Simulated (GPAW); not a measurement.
# Stishovite (SiO₂): fall of the in-plane electronic dielectric constant under a scissors shift

## Problem

Stishovite is the dense, rutile-type form of silica. Its electronic dielectric constant, the part left when the ions stand still, fixes the refractive index for light well below the absorption edge. A PBE calculation gives this constant together with a band gap that is too small. A common repair, the scissors correction, raises all empty bands by the same energy $\Delta$. Anyone who has only the unshifted spectrum may want to know what this does to the dielectric constant before repeating the calculation.

The field lies in the $xy$ plane, where the tetragonal crystal is isotropic, so the direction $x$ suffices. The starting structure came from the Crystallography Open Database.

| quantity | symbol | value | unit | origin |
| --- | --- | --- | --- | --- |
| origin of the cell | $\text{cell}$ | measured (diffraction) | – | structure |
| k-point mesh of the calculation | $\mathbf{k}$ | 8×8×12 | – | setting of the run |
| Lorentzian broadening of the spectrum | $\eta$ | 0.12 | eV | setting of the run |
| least direct gap on the mesh | $E_g^{dir}$ | 5.661 | eV | computed [1] |
| scissors shift | $\Delta$ | 3 | eV | chosen condition |
| static ε₁, unshifted, without local fields | $\varepsilon(0)$ | 3.3189 | – | computed [2] |
| photon energy below the edge | $E_b$ | 2.819 | eV | chosen condition |
| ε₁ there, unshifted | $\varepsilon(E_b)$ | 3.4300 | – | computed [2] |
| static ε₁, unshifted, with local fields (RPA) | $\varepsilon_{LF}(0)$ | 3.204 | – | computed [2] |

[1] Computed: GPAW 26.7.0, DFT, PBE, plane-wave PAW (GPAW data sets), scalar-relativistic, bands on a dense mesh at fixed density.

[2] Computed: GPAW 26.7.0, DFT, PBE, plane-wave PAW (GPAW data sets), scalar-relativistic, linear-response TDDFT, optical limit.

1. Derive the change of the static dielectric constant under a rigid shift of the empty bands, and state which matrix elements stay fixed.
2. Replace the spectrum by one oscillator, find its energy from the dispersion below the edge, and estimate the shifted constant without and with local fields. What happens to the refractive index?
3. Find a lower bound that needs only the gap, and decide on which side of the full sum the oscillator estimate must fall.

## Polarizability of the filled bands

The start is second-order perturbation theory for independent electrons. An electron in state $v$, in a field of photon energy $E$ along $x$, has the polarizability

$$\alpha_v(E)=\sum_c \frac{2e^2|\langle c|x|v\rangle|^2E_{cv}}{E_{cv}^2-E^2},\qquad E_{cv}=E_c-E_v .$$

Only empty states $c$ at the same $\mathbf k$ contribute. Two spins give a factor 2, and Gaussian units give $\varepsilon-1=4\pi\times$ (polarizability per volume). With $N_k$ k-points and cell volume $V$,

$$\varepsilon(E)-1=\frac{16\pi e^2}{N_kV}\sum_{\mathbf k,v,c}|\langle c|x|v\rangle|^2\frac{E_{cv}}{E_{cv}^2-E^2}.$$

This takes the acting field to be the macroscopic one and so leaves out local fields. At $E=0$ the last fraction becomes $1/E_{cv}$.

## What the shift changes

The scissors operator adds $\Delta\sum_c|c\rangle\langle c|$ to the Hamiltonian. The orbitals remain eigenstates, so $\langle c|x|v\rangle$ is unchanged and only $E_{cv}$ becomes $E_{cv}+\Delta$. The absorption

$$\varepsilon_2(E)=\frac{8\pi^2e^2}{N_kV}\sum_{\mathbf k,v,c}|\langle c|x|v\rangle|^2\,\delta(E_{cv}-E)$$

therefore moves up by $\Delta$ with its height kept. The Kramers–Kronig integral gives

$$\varepsilon_\Delta(0)-1=\frac{2}{\pi}\int\frac{\varepsilon_2(E-\Delta)}{E}\,dE=\frac{16\pi e^2}{N_kV}\sum_{\mathbf k,v,c}\frac{|\langle c|x|v\rangle|^2}{E_{cv}+\Delta}.$$

Let $\langle\cdot\rangle$ be the average over transitions, each weighted by its share of $\varepsilon(0)-1$. Then

$$\frac{\varepsilon_\Delta(0)-1}{\varepsilon(0)-1}=\left\langle\frac{E_{cv}}{E_{cv}+\Delta}\right\rangle .$$

The velocity form holds a trap. There $|x_{cv}|^2$ is written as $|p_{cv}|^2/(m\omega_{cv})^2$. Keeping $p_{cv}$ while raising $\omega_{cv}$ would scale each share by the cube of the ratio. But the scissors operator is nonlocal, so $p/m$ is no longer the velocity; the true velocity element grows with $E_{cv}+\Delta$, and the single power returns.

## One oscillator from the dispersion

The approximation is to give all transitions one energy $E_0$:

$$\varepsilon(E)-1=(\varepsilon(0)-1)\frac{E_0^2}{E_0^2-E^2}.$$

The ratio of the susceptibilities at zero energy and at $E_b$ is then $q=1-E_b^2/E_0^2$. Its value is

$$q=\frac{3.3189-1}{3.4300-1}=0.95428,$$

and the oscillator energy follows:

$$E_0=\frac{E_b}{\sqrt{1-q}}=\frac{2.819\ \text{eV}}{\sqrt{1-0.95428}}=13.2\ \text{eV}.$$

This lies far above the gap, because most of the strength belongs to transitions well above the edge.

## The shifted constant and the index

The scaling factor is

$$f=\frac{E_0}{E_0+\Delta}=\frac{13.2\ \text{eV}}{(13.2+3)\ \text{eV}}=0.8148 .$$

Without local fields,

$$\varepsilon_\Delta(0)=1+(3.3189-1)\times0.8148=2.889 .$$

With local fields the same factor is used, which is a further approximation:

$$\varepsilon_{\Delta,LF}(0)=1+(3.204-1)\times0.8148=2.796 .$$

Since $n=\sqrt{\varepsilon}$ in the transparent region, the index falls by

$$-\frac{\delta n}{n}=100\left(1-\sqrt{\frac{2.796}{3.204}}\right)\%=6.6\ \%.$$

## Bounds and the side of the error

The fraction $E_{cv}/(E_{cv}+\Delta)$ grows with $E_{cv}$, and no transition lies below the least direct gap. Putting all strength at the edge therefore gives a lower bound:

$$\varepsilon_{\min}=1+\frac{(3.3189-1)\times5.661}{5.661+3}=1+\frac{13.13}{8.661}=2.516 .$$

The oscillator estimate is also a lower bound, and a closer one. With $u=1/E_{cv}$, convexity gives

$$\left\langle\frac{1}{1+\Delta u}\right\rangle\ge\frac{1}{1+\Delta\langle u\rangle}\ge\frac{1}{1+\Delta\sqrt{\langle u^2\rangle}} .$$

The dispersion obeys

$$\frac1q=\left\langle\frac{1}{1-E_b^2u^2}\right\rangle\ge\frac{1}{1-E_b^2\langle u^2\rangle},$$

hence $1/E_0\ge\sqrt{\langle u^2\rangle}$. Every step pushes $f$ below the exact average. Without local fields, and apart from rounding and the small broadening, the estimate must fall too far.

| step | symbol | value | unit |
| --- | --- | --- | --- |
| ratio of the susceptibilities | $q$ | 0.95428 | – |
| oscillator energy | $E_0$ | 13.2 | eV |
| scaling factor | $f$ | 0.8148 | – |
| shifted dielectric constant, no local fields | $\varepsilon_\Delta(0)$ | 2.889 | – |
| shifted constant with local fields, same factor | $\varepsilon_{\Delta,LF}(0)$ | 2.796 | – |
| relative fall of the refractive index | $-\delta n/n$ | 6.6 | % |
| lower bound: all strength at the edge | $\varepsilon_{\min}$ | 2.516 | – |

| quantity | this estimate | held against | unit | estimate less reference |
| --- | --- | --- | --- | --- |
| without local fields, against the sum over states with shifted bands | 2.889 | 2.913 (a) | – | −0.024 (−0.8 %) |
| with local fields, against the RPA calculation with shifted bands | 2.796 | 2.827 (a) | – | −0.031 (−1.1 %) |

(a) Full calculation, as in [2].

## Reading the comparison

The references are PBE-based calculations with the bands actually shifted, not measurements. Both estimates are low by about 1 %, but the quantity asked for is the fall. Without local fields the estimated fall is about 0.43, and the miss of 0.024 makes it about 6 % too large; with them it is about 0.41, and the miss of 0.031 makes it about 8 % too large.

The first excess has the sign shown above: the dispersion favours low-energy transitions more strongly than the shift does. The second contains an additional error. Local fields lower the constant through products of two off-diagonal elements of the dielectric matrix, each roughly proportional to the susceptibility, so their effect should shrink faster than $f$. The numbers agree: the lowering by local fields after the shift is about 0.093 in the estimate and only about 0.086 in the full calculations, as the differences between the two rows of the comparison show.

For this shift, then, the constant with local fields falls by roughly 0.4. That does not make the shifted value a better prediction for a real crystal. The electron–hole attraction, absent here, would raise the constant again, and a real self-energy correction need not be the same for all bands.

## The limiting input

The fall is

$$\varepsilon(0)-\varepsilon_\Delta(0)=(\varepsilon(0)-1)\frac{\Delta}{E_0+\Delta}.$$

Its logarithmic derivative is $+f$ with respect to $\Delta$ and $-f$ with respect to $E_0$, about 0.8 in size for both. Once $\Delta$ is prescribed, $E_0$ limits the accuracy: an effective energy about 7 % higher would remove the miss without local fields.

For the real crystal $\Delta$ itself is the weaker input, since it was chosen and not computed. A doubt of 1 eV, for example, changes the fall by somewhat more than a quarter, far more than the error of the one-oscillator model.

Measured cost of this study's runs, whether or not they are used above (GPAW, PBE, SiO2, 6 atoms, cutoff 550 eV), all on 1 thread of Arm Neoverse V1, shared host:

| run | k-mesh | local-field cutoff | runs | wall time |
| --- | --- | --- | --- | --- |
| SCF | 6×6×9 | – | 1 | 34 s |
| states at fixed density | 8×8×12 | – | 1 | 3.5 min |
| dielectric function | 8×8×12 | 70 eV | 2 | 32 to 33 s each |

Each time is that of one step. Some steps read the files of earlier runs, which need not all be listed here.
